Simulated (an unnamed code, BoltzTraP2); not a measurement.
**KLuS2: band edges, effective masses and transport**

How do electrons and holes move in KLuS2? Find the band edges, their curvature and the transport coefficients against doping.

Program: the unnamed code. Level of theory: DFT PBEsol, scalar-relativistic, plane waves, PAW. Results are calculated unless marked as measured.

## (1) Set-up

Symmetry: R-3m, No. 166, trigonal system. Conventional cell: a = 3.949 Å, b = 3.949 Å, c = 21.871 Å, α = 90.00°, β = 90.00°, γ = 120.00°. Nearest to K lie 6 S at 3.15 Å. Nearest to Lu lie 6 S at 2.71 Å. Nearest to S lie 3 Lu at 2.71 Å and 3 K at 3.15 Å. Farther neighbours and most contacts between anions are not listed.

## (2) A first look on a coarse mesh

A cheap first run: it tells metal from semiconductor and sets the mesh and the occupations of what follows.

File input.yaml:

```yaml
crystal:
  lattice:
    - [1.9745, 1.139978, 7.290333]
    - [-1.9745, 1.139978, 7.290333]
    - [0.0, -2.279956, 7.290333]
  atoms:
    - { symbol: K, position: [1.0, 0.0, 0.0] }
    - { symbol: Lu, position: [0.5, 0.5, 0.5] }
    - { symbol: S, position: [0.23369, 0.23369, 0.23369] }
    - { symbol: S, position: [0.76631, 0.76631, 0.76631] }
kpoints:
  mp_grid: { grid: [6, 6, 6] }
hamiltonian:
  xc: pbesol
scf:
  occupations: { method: gaussian, width: 0.05 }
output:
  forces: true
  stress: true
  eigenvalues: true
```

Launch:

```sh
> dft run input.yaml --threads 2 --pin off --max-ram 5120MiB --backend cpu --events-out ev --progress --plain --runs-dir out
```

Numbers of over 12 decimals in the logs are rounded to 6 here.

What it wrote:

```text
basis.fft_grid_basis auto: the FFT boxes are laid along the combinations [[1, 0, -1], [0, 1, -1], [0, 0, 1]] of the cell's own vectors, 3.949, 3.949 and 7.639 Å long. The dense box has 27×27×54 points. Along the cell's own vectors, as sized, it would have 54×54×54, 4.00 times as many. Of the 12 symmetry operations that the crystal satisfies within crystal.symmetry.tolerance (time reversal apart; of a slab, those that [...]
Engine: dft, x86_64-unknown-linux-gnu
Pseudopotentials: kind: paw
Pseudopotential: K, paw, valence charge 9, recommended cutoff 420 eV (normal), K.paw
Pseudopotential: Lu, paw, valence charge 25, recommended cutoff 420 eV (normal), Lu.paw
Pseudopotential: S, paw, valence charge 6, recommended cutoff 420 eV (normal), S.paw
Functional definition: PBEsol
  exchange = pbesol_x
  correlation = pbesol_c
Crystal: 4 atoms, lattice volume = 98.458 Å³
Basis set: ecut = 420 eV, 1975 PW (Γ), FFT grids on a1−a3, a2−a3, a3, exchange–correlation on 54×54×108 points (8 copies of the dense FFT grid, shifted against one another)
Bands: 28, of which v1, the nominal top of the filled ones, is band 23 counted from 1 (22 counted from 0)
Symmetry: 12 space group operations
Space group: R-3m (ITA 166), of the structure as read, at distance tolerance 4.6e-5 Å
k-points: 32 of 216
Non-local potential: K, projectors of the file, l = 0: 3, l = 1: 2, l = 2: 2
Non-local potential: Lu, projectors of the file, l = 0: 3, l = 1: 2, l = 2: 2, l = 3: 3
Non-local potential: S, projectors of the file, l = 0: 2, l = 1: 2, l = 2: 2
PAW form: soft (Blöchl's): semilocal exchange-correlation on the pseudo side does not see the compensation charge
PAW frozen core: K, regenerated for the run's functional, and the local potential with it (the file was generated under x = pbe(κ = 0.804, μ = 0.219515), c = pbe(β = 0.066725))
PAW frozen core: Lu, regenerated for the run's functional, and the local potential with it (the file was generated under x = pbe(κ = 0.804, μ = 0.219515), c = pbe(β = 0.066725))
PAW frozen core: S, regenerated for the run's functional, and the local potential with it (the file was generated under x = pbe(κ = 0.804, μ = 0.219515), c = pbe(β = 0.066725))
PAW one-centre angular grid: K, 110 points (default); XC on 64 Gauss nodes
PAW one-centre angular grid: Lu, 590 points (default); XC on 64 Gauss nodes
PAW one-centre angular grid: S, 110 points (default); XC on 64 Gauss nodes
Initial density: superposition of atomic densities (neutral atoms: chi_scale 0, normalization atom), corrected by the library's trained network
Initial wavefunctions: pseudopotential atomic-orbital guess
Functional: x = pbesol(κ = 0.804, μ = 0.123457), c = pbesol(β = 0.046)
SCF iter   1: F=—  HF=-17904.842041 eV  |F-HF|=—  |Δ(HF+E_count)|=         —  Δρ=4.59e-3  dr2=3.71e-2  ethr=1.77e-3  ⟨swp⟩=7.3  Hψ=4688  notcnv=0
preconditioner: auto → Resta (q_TF=auto, 2.403 Å⁻¹)  ε∞=6.0  [insulator: Δε(μ)=2.069 eV  Ē_g=10.054 eV  σ=0.050 eV  W_gap=1.00  n_scr=28 (ndim 8)  ℏωp=22.5 eV  f_vac=0.061  D(μ)=0.00/eV (n_scr^D=0)  ε∞_Penn≈6.0]
SCF iter   2: F=—  HF=-17904.831507 eV  |F-HF|=—  |Δ(HF+E_count)|=   1.05e-2  Δρ=1.93e-3  dr2=5.89e-3  ethr=8.07e-5  ⟨swp⟩=2.9  Hψ=2081  notcnv=0  defer=25
SCF iter   3: F=—  HF=-17904.830395 eV  |F-HF|=—  |Δ(HF+E_count)|=   1.11e-3  Δρ=5.84e-4  dr2=3.11e-4  ethr=1.28e-5  ⟨swp⟩=2.0  Hψ=1362  notcnv=0
automatic band count: iteration 3 solves 27 bands in place of 28: the levels show a gap, and the empty bands left out lie too high to hold charge; the band table lists the bands solved (type scf.n_extra_bands for more)
SCF iter   4: F=—  HF=-17904.830476 eV  |F-HF|=—  |Δ(HF+E_count)|=   8.13e-5  Δρ=3.49e-4  dr2=1.10e-4  ethr=6.76e-7  ⟨swp⟩=3.0  Hψ=1805  notcnv=0
SCF iter   5: F=—  HF=-17904.830422 eV  |F-HF|=—  |Δ(HF+E_count)|=   5.47e-5  Δρ=1.07e-4  dr2=1.69e-5  ethr=2.40e-7  ⟨swp⟩=3.0  Hψ=1927  notcnv=0
SCF iter   6: F=—  HF=-17904.830452 eV  |F-HF|=—  |Δ(HF+E_count)|=   3.01e-5  Δρ=4.40e-5  dr2=2.32e-6  ethr=3.68e-8  ⟨swp⟩=2.2  Hψ=1560  notcnv=0
SCF iter   7: F=—  HF=-17904.830455 eV  |F-HF|=—  |Δ(HF+E_count)|=   2.87e-6  Δρ=1.29e-5  dr2=2.76e-7  ethr=5.05e-9  ⟨swp⟩=2.0  Hψ=1475  notcnv=0
SCF iter   8: F=-17904.830455 eV  HF=-17904.830455 eV  |F-HF|=4.11e-10  |Δ(HF+E_count)|=   3.42e-7  Δρ=3.27e-6  dr2=1.83e-8  ethr=2.17e-10  ⟨swp⟩=9.3  Hψ=5707  notcnv=0
SCF 1 converged in 8 iterations: F = -17904.830455 eV  dr2 = 1.83e-8
  greatest PAW one-centre occupation: 0.998 electrons in one spin orbital (limit 2), on the Lu atom at site 1 (counted from 0), in its partial waves of l = 0
SCF converged after 8 iterations
Free energy (F): -17904.830455 eV
Harris-Foulkes:  -17904.830455 eV  (|F-HF|=4.11e-10)
Internal energy: -17904.830455 eV  (E = F + TS)
E sigma→0 (E₀):  -17904.830455 eV
Fermi energy:    8.048610 eV
--- Per-component energies (eV) ---
  E_band       = -193.663816
  E_kinetic    = 887.174248
  E_local      = -9553.493905  (includes V_loc(G=0)·N_el)
  E_nonlocal   = 652.086748
  E_hartree    = 4053.777469
  E_xc         = -544.070617
  E_vxc        = -598.376425  (∫ρ·V_xc dr)
  E_paw        = -9185.004375  (= ΣΔE_a)
  E_vpaw       = 311.390305  (= ΣTr[D̂ρ^β])
  E_aug_tail   = 0.000032  (compensation charges beyond the density's cutoff)
  E_ewald      = -4216.724006
  E_core_change = 1.423951  (= ΣΔE_core)
  E_smearing   = -0.000000  (= −TS)
  E_closure    = -0.000000  (closes the sum)
  Σ components = -17904.830455   (vs F -17904.830455, Δ=0.00e0)
--- Forces (eV/Å), atoms counted from 1 ---
  atom   1  K      0.00000000     0.00000000     0.00000000
  atom   2  Lu     0.00000000     0.00000000     0.00000000
  atom   3  S     -0.00000000     0.00000000    -0.20027899
  atom   4  S      0.00000000    -0.00000000     0.20027899
  max |Σ_I F_I| component: 5.55e-17 eV/Å
--- Stress (GPa, compression-positive) ---
       -1.729764       0.000000       0.000000
        0.000000      -1.729764       0.000000
        0.000000       0.000000      -1.584614
  P = ⅓ Tr σ = -1.6814 GPa (-16.814 kbar)
--- Band table (eV; the first three rows and the last of 32) ---
  k-point 0: bands = [... 19 lower, 5.2411, 6.6285, 6.9649, 6.9649, 10.4261, 10.6005, 10.6005, 10.6111]
  k-point 1: bands = [... 19 lower, 5.3287, 5.8438, 6.6258, 6.6426, 10.2486, 10.9182, 11.1721, 11.5860]
  k-point 2: bands = [... 19 lower, 5.0210, 5.4481, 6.1648, 6.2011, 9.7547, 11.8842, 11.9592, 12.1018]
  k-point 31: bands = [... 19 lower, 5.2899, 5.7537, 6.8514, 6.8514, 10.6084, 10.6715, 10.6715, 11.6367]
```

Wall time 3.7 s (2 threads of Intel Xeon Platinum 8488C (Sapphire Rapids), shared host); peak memory 0.47 GiB.

Reading the cycles: dr2 is the Hartree energy of the density residual (eV), the measure of convergence; HF is the Harris–Foulkes estimate of the energy, which meets the free energy F at convergence.

This step gave:

```yaml
free_energy: -17904.8305 eV
pressure: -1.681 GPa
energy_per_atom: -4476.2076 eV
volume_per_atom: 24.61 Å³
vbm_k: 0, 0, 0
cbm_k: 0, -0.5, -0.5
gap_on_the_ground_state_mesh: 2.168 eV
direct_gap_on_the_ground_state_mesh: 3.014 eV
```

Force by atom:

| atom | x (eV/Å) | y (eV/Å) | z (eV/Å) | size |
| --- | --- | --- | --- | --- |
| K1 | 0.000 | 0.000 | 0.000 | 0.000 |
| Lu2 | 0.000 | 0.000 | 0.000 | 0.000 |
| S3 | 0.000 | 0.000 | -0.200 | 0.200 |
| S4 | 0.000 | 0.000 | 0.200 | 0.200 |

The cell starts stretched (-1.7 GPa), and the mesh shows a gap of 2.17 eV.

## (3) The cell as tabulated

The cell keeps its given size, so that the results do not carry the functional's error in volume. The ions relax in it.

input.yaml, the sections that differ from step 2:

```yaml
kpoints:
  mp_grid: { grid: [9, 9, 9] }
scf:
  occupations: { method: gaussian, width: 0.02 }
output:
  forces: true
  stress: true
  eigenvalues: true
  populations: true
  write_density: true
  write_potential: true
  elf: true
  volumetric_format: npy
relax:
  adjacent_minimum: "off"
  f_tol: 0.001
  max_steps: 60
# crystal, hamiltonian: as in step 2
```

What it wrote:

```text
Warning: output.stress: scf.convergence.dr2_threshold = 1e-9 eV (the default of a walk held to its f_tol) is looser than the 4e-10 eV advised for a printed stress (1e-10 eV for each atom of the cell: 4). What an SCF threshold leaves in a stress goes as its square root, and in the free energy as the threshold itself, and one threshold admits the most on a small cell: [figures from the program's tests cut] Every solve  [...]
[...]
Lu: projections on atomic orbitals take those of the free atom [Kr 4d10] 4f14 5s2 5p6 5d1 6s2, of charge +0.00 (hamiltonian.pseudopotentials.projection_atoms); the dataset's partial waves leave at most 5.1e-5 of an orbital's norm unspanned inside its sphere
[...]
Crystal: 4 atoms, lattice volume = 98.458 Å³
Basis set: ecut = 420 eV, 1975 PW (Γ), FFT grids on a1−a2, a2, −a2+a3, exchange–correlation on 54×108×54 points (8 copies of the dense FFT grid, shifted against one another)
Bands: 28, of which v1, the nominal top of the filled ones, is band 23 counted from 1 (22 counted from 0)
Symmetry: 12 space group operations
[...]
k-points: 85 of 729
[...]
SCF iter   1: F=—  HF=-17904.844569 eV  |F-HF|=—  |Δ(HF+E_count)|=         —  Δρ=4.64e-3  dr2=3.81e-2  ethr=1.77e-3  ⟨swp⟩=7.8  Hψ=13074  notcnv=0
[...]
SCF iter   8: F=-17904.832542 eV  HF=-17904.832542 eV  |F-HF|=2.10e-9  |Δ(HF+E_count)|=   3.46e-7  Δρ=3.13e-6  dr2=1.75e-8  ethr=2.17e-10  ⟨swp⟩=18.0  Hψ=28048  notcnv=0
SCF 1 converged in 8 iterations: F = -17904.832542 eV  dr2 = 1.75e-8
  Residual-converged pass: ⟨swp⟩=1.0  Hψ=2723  notcnv=0  max |occ|·‖R‖ = 7.1e-9 eV (tolerance 1.0e-8 eV)  dr2=1.75e-8  dr2_onsite=2.30e-8  max |Δocc| = 0.0e0
[...]
relax step   1: F+E_penalty+E_count = -17904.83254190 eV  Δ(F+E_penalty+E_count) = +0.000e0 eV  max|allowed force component| = 2.000e-1 eV/Å  Δτ_max = 0.0000 Å  (8 SCF iters, dr2 threshold 1.00e-7 eV, accepted)
[...]
iter 1 solved again at ethr=4.92e-6 eV; its pass at ethr=3.10e-3 eV (dr2=2.26e-3 eV) is discarded
[...]
SCF iter   5: F=-17904.831884 eV  HF=-17904.831885 eV  |F-HF|=5.84e-7  |Δ(HF+E_count)|=   5.58e-7  Δρ=3.05e-5  dr2=1.21e-6  ethr=5.44e-9  ⟨swp⟩=20.9  Hψ=30866  notcnv=0
SCF 2 converged in 5 iterations: F = -17904.831884 eV  dr2 = 1.21e-6
relax step   2: F+E_penalty+E_count = -17904.83188392 eV  Δ(F+E_penalty+E_count) = +6.580e-4 eV  max|allowed force component| = 2.150e-1 eV/Å  Δτ_max = 0.0473 Å  (5 SCF iters, dr2 threshold 2.50e-6 eV, rejected (line search))
SCF iter   1: F=—  HF=-17904.837276 eV  |F-HF|=—  |Δ(HF+E_count)|=         —  Δρ=6.25e-4  dr2=5.99e-4  ethr=1.34e-5  ⟨swp⟩=4.3  Hψ=6888  notcnv=0  defer=85
[...]
SCF iter   6: F=-17904.837125 eV  HF=-17904.837125 eV  |F-HF|=7.66e-9  |Δ(HF+E_count)|=   3.80e-8  Δρ=3.12e-6  dr2=1.26e-8  ethr=2.17e-10  ⟨swp⟩=18.5  Hψ=23743  notcnv=0
SCF 3 converged in 6 iterations: F = -17904.837125 eV  dr2 = 1.26e-8
[...]
relax step   3: F+E_penalty+E_count = -17904.83712470 eV  Δ(F+E_penalty+E_count) = -4.583e-3 eV  max|allowed force component| = 1.071e-4 eV/Å  Δτ_max = 0.0229 Å  (6 SCF iters, dr2 threshold 1.00e-7 eV, accepted)
[...]
SCF iter   4: F=-17904.837125 eV  HF=-17904.837125 eV  |F-HF|=8.73e-11  |Δ(HF+E_count)|=  6.84e-10  Δρ=3.12e-7  dr2=1.59e-10  ethr=2.17e-12  ⟨swp⟩=7.8  Hψ=19825  notcnv=0
SCF 4 converged in 4 iterations: F = -17904.837125 eV  dr2 = 1.59e-10
relax step   4: F+E_penalty+E_count = -17904.83712470 eV  Δ(F+E_penalty+E_count) = -4.118e-9 eV  max|allowed force component| = 1.258e-4 eV/Å  Δτ_max = 0.0000 Å  (4 SCF iters, accepted)
SCF converged after 4 iterations
Free energy (F): -17904.837125 eV
[...]
Internal energy: -17904.837125 eV  (E = F + TS)
E sigma→0 (E₀):  -17904.837125 eV
Fermi energy:    8.089046 eV
[...]
--- Forces (eV/Å), atoms counted from 1 ---
  atom   1  K      0.00000000     0.00000000     0.00000000
  atom   2  Lu     0.00000000     0.00000000     0.00000000
  atom   3  S      0.00000000     0.00000000    -0.00012581
  atom   4  S     -0.00000000    -0.00000000     0.00012581
  max |Σ_I F_I| component: 4.63e-18 eV/Å
--- Stress (GPa, compression-positive) ---
       -1.404178       0.000000       0.000000
        0.000000      -1.404178       0.000000
        0.000000       0.000000      -1.075587
  P = ⅓ Tr σ = -1.2946 GPa (-12.946 kbar)
--- Band table (eV; the first three rows and the last of 85) ---
  k-point 0: bands = [... 19 lower, 5.1919, 6.6474, 6.9777, 6.9777, 10.4142, 10.6115, 10.6115, 10.6535, ... 1 higher]
  k-point 1: bands = [... 19 lower, 5.2380, 6.3710, 6.6903, 6.8041, 10.4410, 10.6884, 10.8979, 11.1647, ... 1 higher]
  k-point 2: bands = [... 19 lower, 5.3418, 5.3723, 6.4536, 6.6020, 10.0950, 11.2198, 11.5165, 11.9059, ... 1 higher]
  k-point 84: bands = [... 19 lower, 5.2736, 6.1641, 6.4012, 6.7292, 10.3385, 10.9363, 11.0460, 11.7861, ... 1 higher]
--- Relaxed structure (4 steps of the walk, 3 accepted, 0 SCFs on fresh bases) ---
  F+E_penalty+E_count = -17904.83712470 eV   max|allowed force component| = 1.258e-4 eV/Å
  atoms:
    - { symbol: K, position: [1.000000, 0.0, 0.0] }
    - { symbol: Lu, position: [0.5, 0.5, 0.5] }
    - { symbol: S, position: [0.232645, 0.232645, 0.232645] }
    - { symbol: S, position: [0.767355, 0.767355, 0.767355] }
--- Löwdin populations: 4 sites ---
  site symbol       q [e]
     0      K      8.2651
     1     Lu     24.4349
     2      S      6.5798
     3      S      6.5798
  spilling = 0.003053 (of n_electrons = 46.000000)
```

The job ended after 21 s (2 threads; peak memory 0.56 GiB; 41 s of CPU time).

The steps of the relaxation:

| step | energy less that of the first step (eV) | largest force component (eV/Å) |
| --- | --- | --- |
| 1 | 0.0000 | 0.2000 |
| 2 | 0.0007 | 0.2150 |
| 3 | -0.0046 | 0.0001 |
| 4 | -0.0046 | 0.0001 |

Relaxation step 2 was tried and not accepted.

The run keeps the 12 symmetry operations that it works with, so distortions that break them were not tested.

The atoms that moved most (Å):

| atom | dx | dy | dz | length |
| --- | --- | --- | --- | --- |
| S4 | 0.000 | 0.000 | 0.023 | 0.023 |
| S3 | 0.000 | 0.000 | -0.023 | 0.023 |

Final coordinates:

```xyz
4
Lattice="1.9745 1.1400 7.2903 -1.9745 1.1400 7.2903 0.0000 -2.2800 7.2903" Properties=species:S:1:pos:R:3 pbc="T T T"
K     1.9745    1.1400    7.2903
Lu    0.0000    0.0000   10.9355
S     0.0000    0.0000    5.0882
S     0.0000    0.0000   16.7828
```

Numbers from this step:

```yaml
free_energy: -17904.8371 eV
pressure: -1.295 GPa
energy_per_atom: -4476.2093 eV
cbm_k: 0.1111, -0.4444, -0.4444
gap_on_the_ground_state_mesh: 2.223 eV
direct_gap_on_the_ground_state_mesh: 3.069 eV
```

Valence density in the ac plane of the conventional cell at fractional y = 0.000, with atoms of K and Lu and S within 0.2 Å of it. It is the smooth field of the valence electrons, not physical close to the nuclei.

Values in e/Å³, 24 rows by 14 columns, each cell a mean:
```
 3  2  1  0  0  0  0  0  0  0  0  1  2  2
 0  0  0  0  0  0  0  0  0  0  0  0  0  0
 0  0  0  0  0  0  0  0  0  0  0  0  0  0
 0  0  0  0  0  0  0  0  0  0  0  0  0  0
 1  1  0  0  0  0  0  0  0  0  0  0  1  1
 1  1  1  1  0  0  0  0  0  0  0  1  1  1
 1  1  0  0  0  0  0  0  0  0  0  0  1  1
 0  0  0  0  0  0  0  0  0  0  0  0  0  0
 0  0  0  0  0  0  0  0  0  0  0  0  0  0
 0  0  0  0  0  0  0  0  0  0  0  0  0  0
 0  0  0  0  0  0  0  0  0  0  0  0  0  0
22 12  4  1  0  0  0  0  0  0  0  2  6 17
14  8  3  1  0  0  0  0  0  0  0  1  4 11
 0  0  0  0  0  0  0  0  0  0  0  0  0  0
 0  0  0  0  0  0  0  0  0  0  0  0  0  0
 0  0  0  0  0  0  0  0  0  0  0  0  0  0
 0  0  0  0  0  0  0  0  0  0  0  0  0  0
 1  1  1  0  0  0  0  0  0  0  0  0  1  1
 1  1  1  1  0  0  0  0  0  0  0  1  1  1
 1  0  0  0  0  0  0  0  0  0  0  0  0  0
 0  0  0  0  0  0  0  0  0  0  0  0  0  0
 0  0  0  0  0  0  0  0  0  0  0  0  0  0
 0  0  0  0  0  0  0  0  0  0  0  0  0  0
 3  3  2  0  0  0  0  0  0  0  0  1  2  3
```
Columns run along a (3.9 Å), rows up along c (21.9 Å), edges of the conventional cell, whose origin can differ from the input's. Atoms in or near the plane, at fractional coordinates: K at (0.00, 0.00), Lu at (0.00, 0.50), S at (0.00, 0.23), S at (0.00, 0.77).

ELF in the ac plane of the conventional cell at fractional y = 0.000, with atoms of K and Lu and S within 0.2 Å of it. It is the smooth field of the valence electrons, not physical close to the nuclei.

Values, 24 rows by 14 columns, each cell a mean:
```
0.77 0.78 0.72 0.49 0.20 0.08 0.10 0.13 0.08 0.09 0.31 0.61 0.76 0.79
0.17 0.14 0.11 0.16 0.32 0.50 0.63 0.67 0.59 0.43 0.23 0.11 0.11 0.15
0.03 0.06 0.14 0.32 0.52 0.64 0.70 0.71 0.69 0.61 0.44 0.23 0.09 0.04
0.22 0.19 0.15 0.12 0.13 0.16 0.18 0.20 0.18 0.15 0.12 0.13 0.17 0.21
0.72 0.74 0.70 0.56 0.31 0.14 0.07 0.07 0.10 0.20 0.42 0.63 0.72 0.73
0.24 0.50 0.78 0.84 0.72 0.44 0.16 0.09 0.26 0.57 0.79 0.84 0.70 0.36
0.82 0.82 0.78 0.63 0.41 0.20 0.07 0.05 0.10 0.27 0.51 0.72 0.81 0.83
0.35 0.28 0.17 0.08 0.09 0.18 0.29 0.32 0.24 0.12 0.06 0.10 0.21 0.32
0.01 0.01 0.02 0.03 0.06 0.12 0.18 0.19 0.15 0.09 0.04 0.02 0.02 0.01
0.04 0.06 0.12 0.24 0.36 0.43 0.47 0.47 0.46 0.41 0.31 0.19 0.09 0.05
0.16 0.14 0.14 0.26 0.50 0.67 0.73 0.74 0.71 0.60 0.40 0.21 0.15 0.16
0.80 0.78 0.64 0.32 0.14 0.21 0.32 0.35 0.28 0.18 0.18 0.47 0.71 0.79
0.73 0.69 0.54 0.27 0.19 0.30 0.42 0.44 0.38 0.24 0.17 0.38 0.61 0.71
0.09 0.09 0.15 0.31 0.54 0.68 0.74 0.75 0.73 0.65 0.45 0.22 0.11 0.09
0.04 0.05 0.10 0.18 0.27 0.32 0.35 0.35 0.34 0.30 0.23 0.14 0.07 0.04
0.02 0.02 0.01 0.02 0.07 0.15 0.23 0.26 0.21 0.12 0.05 0.02 0.01 0.02
0.49 0.42 0.28 0.13 0.07 0.13 0.22 0.25 0.19 0.11 0.09 0.19 0.34 0.46
0.76 0.81 0.82 0.73 0.52 0.26 0.09 0.05 0.15 0.37 0.62 0.78 0.82 0.78
0.26 0.51 0.79 0.83 0.69 0.41 0.15 0.09 0.23 0.54 0.78 0.84 0.70 0.38
0.70 0.68 0.61 0.43 0.23 0.11 0.08 0.08 0.08 0.13 0.31 0.52 0.65 0.69
0.13 0.12 0.12 0.14 0.19 0.23 0.26 0.27 0.25 0.21 0.17 0.13 0.12 0.13
0.03 0.05 0.13 0.33 0.55 0.69 0.75 0.76 0.73 0.64 0.46 0.24 0.10 0.04
0.30 0.25 0.16 0.12 0.22 0.40 0.54 0.58 0.49 0.33 0.17 0.14 0.20 0.28
0.74 0.81 0.80 0.60 0.25 0.06 0.05 0.07 0.05 0.11 0.40 0.71 0.81 0.78
```
Columns run along a (3.9 Å), rows up along c (21.9 Å), edges of the conventional cell, whose origin can differ from the input's. Atoms in or near the plane, at fractional coordinates: K at (0.00, 0.00), Lu at (0.00, 0.50), S at (0.00, 0.23), S at (0.00, 0.77).

Electrostatic potential energy in the ac plane of the conventional cell at fractional y = 0.000, with atoms of K and Lu and S within 0.2 Å of it. With pseudopotentials it is smooth inside the atoms' cores, unlike the true potential.

Ten even steps from '0' (-33 eV) to '9' (11 eV), each cell a mean:
```
22579999998642
99999999999999
99999998999999
99999887889999
56899888889876
20279999998511
66899999999976
99999988899999
99999999999999
99999999999999
77899999999887
00158999987300
01268999997410
88999999999988
99999999999999
99999988899999
99999998999999
45799999999864
21279999998511
78898887889987
99999888889999
99999999999999
88999999999998
01378999998521
```
Columns run along a (3.9 Å; values clipped at the 3rd and 97th percentile), rows up along c (21.9 Å), edges of the conventional cell, whose origin can differ from the input's. Atoms in or near the plane, at fractional coordinates: K at (0.00, 0.00), Lu at (0.00, 0.50), S at (0.00, 0.23), S at (0.00, 0.77).

(Continued in part 2 of 3.)

[Launcher and loader lines and one remark on files are left out of these logs.]

[Logs are printed without paths, hosts, clocks, repeated set-up lines and the standing remarks that a program may print on its own settings, such as how far it seeks lower states.]

[Hosts, paths, dates, database ids (printed as entryN), source tags and the programs' standing remarks are cut or masked in the printed files.]
